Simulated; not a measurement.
# Ni_Ca (0) in a 54-atom cell of CaO (Fm-3m), part 3 of 3

How does the lattice of CaO (Fm-3m) respond to Ni_Ca at charge 0, and which states lie at the filling edge? The model is a cell of 54 host atoms with 1 Ca taken out and 1 Ni put in.

Plane-wave PAW DFT, r2SCAN; relaxation and single points of a defect supercell.

So far. Step 2 (Relaxation, r2SCAN): After 80 cycles the residual stands at 0.21, against 0.72 at cycle 41 and a least value of 0.023. The cap of 80 cycles in the input ended the loop.

## (4) Single point on the relaxed structure

Level of this step: plane-wave PAW DFT, r2SCAN; single point of a neutral defect supercell on the structure relaxed with r2SCAN; PAW set soft_1.

The relaxed structure is kept and the sampling changed to a 2×2×2 shifted mesh. This run also reports how far each state near the gap is spread.

The sampling is now a 2×2×2 shifted mesh.

Contents of q0.point/input.yaml:

```yaml
crystal:
  checkpoint: "../q0.relax_smeared.run"
  host: checkpoint
basis:
  ecutwfc: 500
  xc_grid: 2
hamiltonian:
  xc: r2scan
  pseudopotentials: { kind: paw, paw: { folder: soft_1 } }
kpoints:
  mp_grid: { grid: [2, 2, 2], shift: [0.5, 0.5, 0.5] }
scf:
  occupations: { method: fermi_dirac, width: 0.01 }
  max_iter: 80
output:
  forces: true
  eigenvalues: true
  charged_corrections:
    epsilon: 3.85
    static_epsilon: 16.67
    defect_position: [0.666667, 0.666667, 0.333333]
  eigenstates: { localisation: true }
  populations: true
  band_densities: [{ bands: [v1, v1] }, { bands: [c1, c1] }]
  write_density: true
  write_potential: true
  volumetric_format: npy
checkpoint:
  read: "../q0.relax_smeared.run"
  write: "../q0.point.run"
  compress: false
  write_wavefunctions: false
  write_every: 100000
```

The run is started by

```console
> dft run input.yaml --threads 4 --pin off --max-ram 15073MiB --backend cpu --events-out ev --progress --plain --runs-dir out
```

Numbers of over 12 decimals in the logs are rounded to 6 here.

The log of the run:

```text
[...]
crystal.checkpoint: the structure is that of <dir>, a `relax` run, at its step 14: its result, under r2scan at a charge of 0 e; 54 atoms read, 0 with a starting moment; crystal.structure_sha256 for this input is
[...]
Crystal: 54 atoms, lattice volume = 744.345 Å³
Basis set: ecut = 500 eV, 18883 PW (Γ), exchange–correlation on 150×150×150 points (8 copies of the dense FFT grid, shifted against one another)
Bands: 274, of which v1, the nominal top of the filled ones, is band 220 counted from 1 (219 counted from 0)
Symmetry: 1 space group operations
[...]
k-points: 4 of 8 (time reversal used)
[...]
SCF iter   8: F=-68657.529580 eV  HF=-68657.529580 eV  |F-HF|=6.13e-9  |Δ(HF+E_count)|=   3.20e-8  Δρ=1.72e-6  dr2=1.53e-8  dr2_τ=1.38e-9  ethr=2.27e-11  ⟨swp⟩=18.2  Hψ=8831  notcnv=0
SCF 1 converged in 8 iterations: F = -68657.529580 eV  dr2 = 1.53e-8
[...]
SCF converged after 8 iterations
Free energy (F): -68657.529580 eV
[...]
Internal energy: -68657.529580 eV  (E = F + TS)
E sigma→0 (E₀):  -68657.529580 eV
Entropy (-TS):   -0.000000 eV (-0.000 meV/atom)
Fermi energy:    9.673527 eV
[...]
--- Forces (eV/Å), atoms counted from 1 ---
  atom   1  Ca    -0.00514739     0.00404671     0.00072568
  atom   2  O     -0.00489294     0.00245611    -0.00086145
  [... 25 atoms left out ...]
  atom  28  O     -0.00176409     0.00578753    -0.00608043
  [... 3 atoms left out ...]
  atom  32  O      0.00140369     0.00980198     0.01078958
  [... 1 atom left out ...]
  atom  34  O      0.00796527    -0.00519302     0.00208474
  atom  35  Ca     0.00261497     0.00061529    -0.00197478
  [... 3 atoms left out ...]
  atom  39  Ca    -0.00146816    -0.00301312    -0.00278285
  [... 4 atoms left out ...]
  atom  44  O     -0.00761070     0.00285231    -0.00100222
  atom  45  Ca     0.00072875     0.00294574    -0.00012391
  atom  46  O     -0.00792822    -0.00987758    -0.00899206
  [... 3 atoms left out ...]
  atom  50  O      0.00277223    -0.00765472     0.00689580
  atom  51  Ni    -0.00113454     0.00011605    -0.00147907
  [... 3 atoms left out ...]
  max |Σ_I F_I| component: 1.92e-2 eV/Å
--- Band table (eV) ---
[...]
[... further k-points left out ...]
--- Löwdin populations: 54 sites ---
  site symbol       q [e]
     0     Ca      8.3332
     1      O      7.3656
  [... 25 atoms left out ...]
    27      O      7.2292
  [... 3 atoms left out ...]
    31      O      7.3668
  [... 1 atom left out ...]
    33      O      7.2286
    34     Ca      8.3358
  [... 3 atoms left out ...]
    38     Ca      8.3358
  [... 4 atoms left out ...]
    43      O      7.2289
    44     Ca      8.3358
    45      O      7.3668
  [... 3 atoms left out ...]
    49      O      7.2290
    50     Ni     17.1267
  [... 3 atoms left out ...]
  spilling = 0.017678 (of n_electrons = 440.000000)
--- Band densities, each state counted as filled ---
  window                                       electrons  max residual (eV)  cut levels
  bands: [v1, v1]                               2.000000             1.5e-9           0
  bands: [c1, c1]                               2.000000             1.5e-5           0
```

Run time: 2.1 min. Hardware: 4 threads of Arm Neoverse V1, shared host; peak memory 4.8 GiB; 8.1 min of CPU time.

Under r2SCAN at a 2×2×2 shifted mesh the largest force component on this structure is 0.02 eV/Å.

States next to the filling edge at the first k-point, on the run's own zero (eigenstates.tsv). The participation number counts the atoms that a state is spread over, of 54; bands count from 0.

```
spin  band  energy (eV)  occupation  participation  largest share on  share
both   214        7.300        2.00           24.4               O32   0.06
both   215        7.321        2.00           22.0               O46   0.10
both   216        7.880        2.00            1.9              Ni51   0.71
both   217        8.723        2.00            1.4              Ni51   0.85
both   218        8.724        2.00            1.4              Ni51   0.85
both   219        9.525        2.00            1.5              Ni51   0.80
both   220        9.825        0.00            2.2              Ni51   0.66
both   221       12.069        0.00           39.5               Ca1   0.05
both   222       12.157        0.00           43.3              Ca13   0.03
both   223       12.175        0.00           43.3               Ca5   0.04
both   224       12.543        0.00           42.0              Ca49   0.03
```

Under r2SCAN at the first k-point of a 2×2×2 shifted mesh, the highest filled state is spread over 2 of 54 atoms, and the lowest empty one, 0.30 eV above it, is spread over 2 of 54 atoms.

Löwdin populations of the atoms near the centre, and their excess over far atoms of the same element, which can also hold differences between inequivalent host sites (the log counts sites from 0):

```
atom  distance from the centre (Å)  electrons  excess
Ni51                          0.00     17.127       -
 O34                          2.08      7.229  -0.137
 O28                          2.09      7.229  -0.137
 O44                          2.09      7.229  -0.137
 O50                          2.09      7.229  -0.137
 O46                          2.66      7.367   0.001
 O32                          2.67      7.367   0.001
Ca35                          3.33      8.336   0.000
```

Smooth density of the highest filled band in the ac plane at fractional y = 0.667, through the centre, with atoms of Ca and Ni within 0.45 Å of it.

Values in Å⁻³, 13 rows by 16 columns, each cell a mean:
```
0.0 0.0 0.0 0.0 0.0 0.0 0.0 0.0 0.0 0.0 0.0 0.0 0.0 0.0 0.0 0.0
0.0 0.0 0.0 0.0 0.0 0.0 0.0 0.0 0.0 0.0 0.0 0.0 0.0 0.0 0.0 0.0
0.0 0.0 0.0 0.0 0.0 0.0 0.0 0.0 0.0 0.0 0.0 0.0 0.0 0.0 0.0 0.0
0.0 0.0 0.0 0.0 0.0 0.0 0.0 0.0 0.0 0.0 0.0 0.0 0.0 0.0 0.0 0.0
0.0 0.0 0.0 0.0 0.0 0.0 0.0 0.0 0.0 0.0 0.0 0.0 0.0 0.0 0.0 0.0
0.0 0.0 0.0 0.0 0.0 0.0 0.0 0.0 0.0 0.0 0.0 0.0 0.0 0.0 0.0 0.0
0.0 0.0 0.0 0.0 0.0 0.0 0.0 0.0 0.0 0.0 0.0 0.0 0.0 0.0 0.0 0.0
0.0 0.0 0.0 0.0 0.0 0.0 0.0 0.0 0.0 0.1 0.2 0.1 0.0 0.0 0.0 0.0
0.0 0.0 0.0 0.0 0.0 0.0 0.0 0.0 0.0 0.1 2.6 1.2 0.0 0.0 0.0 0.0
0.0 0.0 0.0 0.0 0.0 0.0 0.0 0.0 0.0 0.0 0.2 0.2 0.0 0.0 0.0 0.0
0.0 0.0 0.0 0.0 0.0 0.0 0.0 0.0 0.0 0.0 0.0 0.0 0.0 0.0 0.0 0.0
0.0 0.0 0.0 0.0 0.0 0.0 0.0 0.0 0.0 0.0 0.0 0.0 0.0 0.0 0.0 0.0
0.0 0.0 0.0 0.0 0.0 0.0 0.0 0.0 0.0 0.0 0.0 0.0 0.0 0.0 0.0 0.0
```
Columns run along a (10.2 Å), rows up along c (10.2 Å). Atoms in or near the plane, at fractional coordinates: Ca at (0.99, 0.01), Ca at (0.00, 0.34), Ca at (0.00, 0.67), Ca at (0.33, 0.00), Ca at (0.34, 0.33), Ca at (0.34, 0.66), Ca at (0.66, 0.00), Ni at (0.67, 0.33), Ca at (0.67, 0.66).

Smooth density of the lowest empty band in the ac plane at fractional y = 0.667, through the centre, with atoms of Ca and Ni within 0.45 Å of it.

Values in Å⁻³, 13 rows by 16 columns, each cell a mean:
```
0.0 0.0 0.0 0.0 0.0 0.0 0.0 0.0 0.0 0.0 0.0 0.0 0.0 0.0 0.0 0.0
0.0 0.0 0.0 0.0 0.0 0.0 0.0 0.0 0.0 0.0 0.0 0.0 0.0 0.0 0.0 0.0
0.0 0.0 0.0 0.0 0.0 0.0 0.0 0.0 0.0 0.0 0.0 0.0 0.0 0.0 0.0 0.0
0.0 0.0 0.0 0.0 0.0 0.0 0.0 0.0 0.0 0.0 0.0 0.0 0.0 0.0 0.0 0.0
0.0 0.0 0.0 0.0 0.0 0.0 0.0 0.0 0.0 0.0 0.0 0.0 0.0 0.0 0.0 0.0
0.0 0.0 0.0 0.0 0.0 0.0 0.0 0.0 0.0 0.0 0.0 0.0 0.0 0.0 0.0 0.0
0.0 0.0 0.0 0.0 0.0 0.0 0.0 0.0 0.0 0.0 0.0 0.0 0.0 0.0 0.0 0.0
0.0 0.0 0.0 0.0 0.0 0.0 0.0 0.0 0.0 0.0 0.3 0.0 0.0 0.0 0.0 0.0
0.0 0.0 0.0 0.0 0.0 0.0 0.0 0.0 0.0 0.1 2.3 1.1 0.0 0.0 0.0 0.0
0.0 0.0 0.0 0.0 0.0 0.0 0.0 0.0 0.0 0.0 0.1 0.3 0.0 0.0 0.0 0.0
0.0 0.0 0.0 0.0 0.0 0.0 0.0 0.0 0.0 0.0 0.0 0.0 0.0 0.0 0.0 0.0
0.0 0.0 0.0 0.0 0.0 0.0 0.0 0.0 0.0 0.0 0.0 0.0 0.0 0.0 0.0 0.0
0.0 0.0 0.0 0.0 0.0 0.0 0.0 0.0 0.0 0.0 0.0 0.0 0.0 0.0 0.0 0.0
```
Columns run along a (10.2 Å), rows up along c (10.2 Å). Atoms in or near the plane, at fractional coordinates: Ca at (0.99, 0.01), Ca at (0.00, 0.34), Ca at (0.00, 0.67), Ca at (0.33, 0.00), Ca at (0.34, 0.33), Ca at (0.34, 0.66), Ca at (0.66, 0.00), Ni at (0.67, 0.33), Ca at (0.67, 0.66).

Electrostatic potential energy in the ac plane at fractional y = 0.667, through the centre, with atoms of Ca and Ni within 0.45 Å of it. With pseudopotentials it is smooth inside the atoms' cores, unlike the true potential.

Ten even steps from '_' (-58 eV) to '@' (12 eV), each cell a mean:
```
__..++%%@@@@@@%%++..__..**%%@@@@@@##==..__==##@@@@@@%%**::
++++**%%@@@@@@@@%%**====**%%@@@@@@@@%%**++**%%@@@@@@@@%%##
%%%%%%@@@@@@@@@@@@@@%%%%%%@@@@@@@@@@@@@@%%%%@@@@@@@@@@@@@@
@@@@@@@@@@@@@@@@@@@@@@@@@@@@@@@@@@@@@@@@@@@@@@@@@@@@@@@@@@
@@@@@@@@@@@@@@@@@@@@@@@@@@@@@@@@@@@@@@@@@@@@@@@@@@@@@@@@@@
%%@@@@@@@@@@@@%%####%%@@@@@@@@@@%%####%%@@@@@@@@@@@@%%####
--**%%@@@@@@%%**--::==##@@@@@@@@%%++----**%%@@@@@@@@##--..
__::**@@@@@@@@##::____--##@@@@@@%%++..__..++%%@@@@@@##--__
__..==%%@@@@@@%%++..__..++%%@@@@@@##--____--##@@@@@@%%**::
++==**%%@@@@@@@@%%**==--**%%@@@@@@@@##++--==##%%@@@@@@@@##
%%%%%%%%@@@@@@@@@@@@%%##%%@@@@@@@@@@@@%%%%##%%@@@@@@@@@@@@
@@@@@@@@@@@@@@@@@@@@@@@@@@@@@@@@@@@@@@@@@@@@@@@@@@@@@@@@@@
@@@@@@@@@@@@@@@@@@@@@@@@@@@@@@@@@@@@@@@@@@@@@@@@@@@@@@@@@@
%%@@@@@@@@@@@@%%####%%@@@@@@@@@@@@####%%@@@@@@@@@@%%##****
--##%%@@@@@@%%**--::==##@@@@@@@@%%**######%%@@@@@@%%**--..
__--##@@@@@@@@##::____--##@@@@@@%%**%%@@%%**@@@@@@@@##::__
__..++%%@@@@@@%%++..__..++%%@@@@@@%%##@@@@**##@@@@@@%%**::
++++**%%@@@@@@@@%%**====**%%@@@@@@@@%%##****##@@@@@@@@%%##
%%%%%%@@@@@@@@@@@@@@%%%%%%@@@@@@@@@@@@@@%%%%@@@@@@@@@@@@@@
@@@@@@@@@@@@@@@@@@@@@@@@@@@@@@@@@@@@@@@@@@@@@@@@@@@@@@@@@@
@@@@@@@@@@@@@@@@@@@@@@@@@@@@@@@@@@%%@@@@@@@@@@@@@@@@@@@@@@
%%@@@@@@@@@@%%##**##%%@@@@@@@@@@%%****##%%@@@@@@@@@@##****
--**%%@@@@@@%%**::::==##@@@@@@@@##==..::++%%@@@@@@%%**--..
__::##@@@@@@%%**..____--##@@@@@@%%==____..++%%@@@@@@##--__
```
Columns run along a (10.2 Å; values clipped at the 3rd and 97th percentile), rows up along c (10.2 Å). Atoms in or near the plane, at fractional coordinates: Ca at (0.99, 0.01), Ca at (0.00, 0.34), Ca at (0.00, 0.67), Ca at (0.33, 0.00), Ca at (0.34, 0.33), Ca at (0.34, 0.66), Ca at (0.66, 0.00), Ni at (0.67, 0.33), Ca at (0.67, 0.66).

From the caveats of place-levels on the r2SCAN run of this state at a 2×2×2 shifted mesh, each cut to its opening words:

- charge 0: its alignment with the host at atomic sites is doubtful: the cell is too small to show whether the defect's potential has decayed: take a larger one

## (5) Outcome

| Property | Result |
| --- | --- |
| charge | 0 |
| total moment | none, the run has no spin polarisation |
| energy over the lowest state of this charge, uncorrected | 1.65 eV |
| energy gained in the first finished relaxation of this state as set up | 0.84 eV, from the randomly displaced start |
| largest displacement from the ideal sites | 0.31 Å |
| neighbours of Ni51 | O 2.09, O 2.09, O 2.09, O 2.09, O 2.67, O 2.67 Å |
| move of Ni51 off its site | 0.00 Å |
| highest filled state at the first k-point | spread over 2 of 54 atoms |
| lowest empty state at the first k-point | 0.30 eV above it, spread over 2 of 54 atoms |

What this shows: At charge 0 the cell relaxes by 0.84 eV from its start (a figure that depends in part on that start) in its first finished relaxation; after the last one (r2SCAN) atoms stand up to 0.31 Å from the ideal sites; at the first k-point the highest filled state is spread over 2 of 54 atoms and the lowest empty one lies 0.30 eV above it. place-levels (r2SCAN) holds charge 0 at 2 μB (lowest) and 0 μB (1.65 eV over the lowest), and puts (+1/0) at 0.31 eV and (0/−1) at 3.32 eV above the valence top, with a gap of 4.20 eV. Another run of this charge, with another spin or start, lies 1.65 eV lower under r2SCAN at a 2×2×2 shifted mesh, so this is not the ground state. The energy fell by 0.839 eV from the randomly displaced start; against the sites as typed, O34 ends farthest off, by 0.31 Å, once the mean shift is taken out. Fixed occupations did not converge here, and a width of 0.01 eV did. Limits: r2SCAN makes the gap too small and tends to spread out bound carriers.

[Logs are printed without paths, hosts, clocks, repeated set-up lines and the standing remarks that a program may print on its own settings, such as how far it seeks lower states.]

[Hosts, paths, dates, database ids (printed as entryN), source tags and the programs' standing remarks are cut or masked in the printed files.]

[A defect's name tells the site on which it was built; relaxed atoms can leave that site.]

[For some hosts the program warned that the k-mesh of the response run may be too coarse for force constants and the static dielectric constant; such warnings are not shown here.]
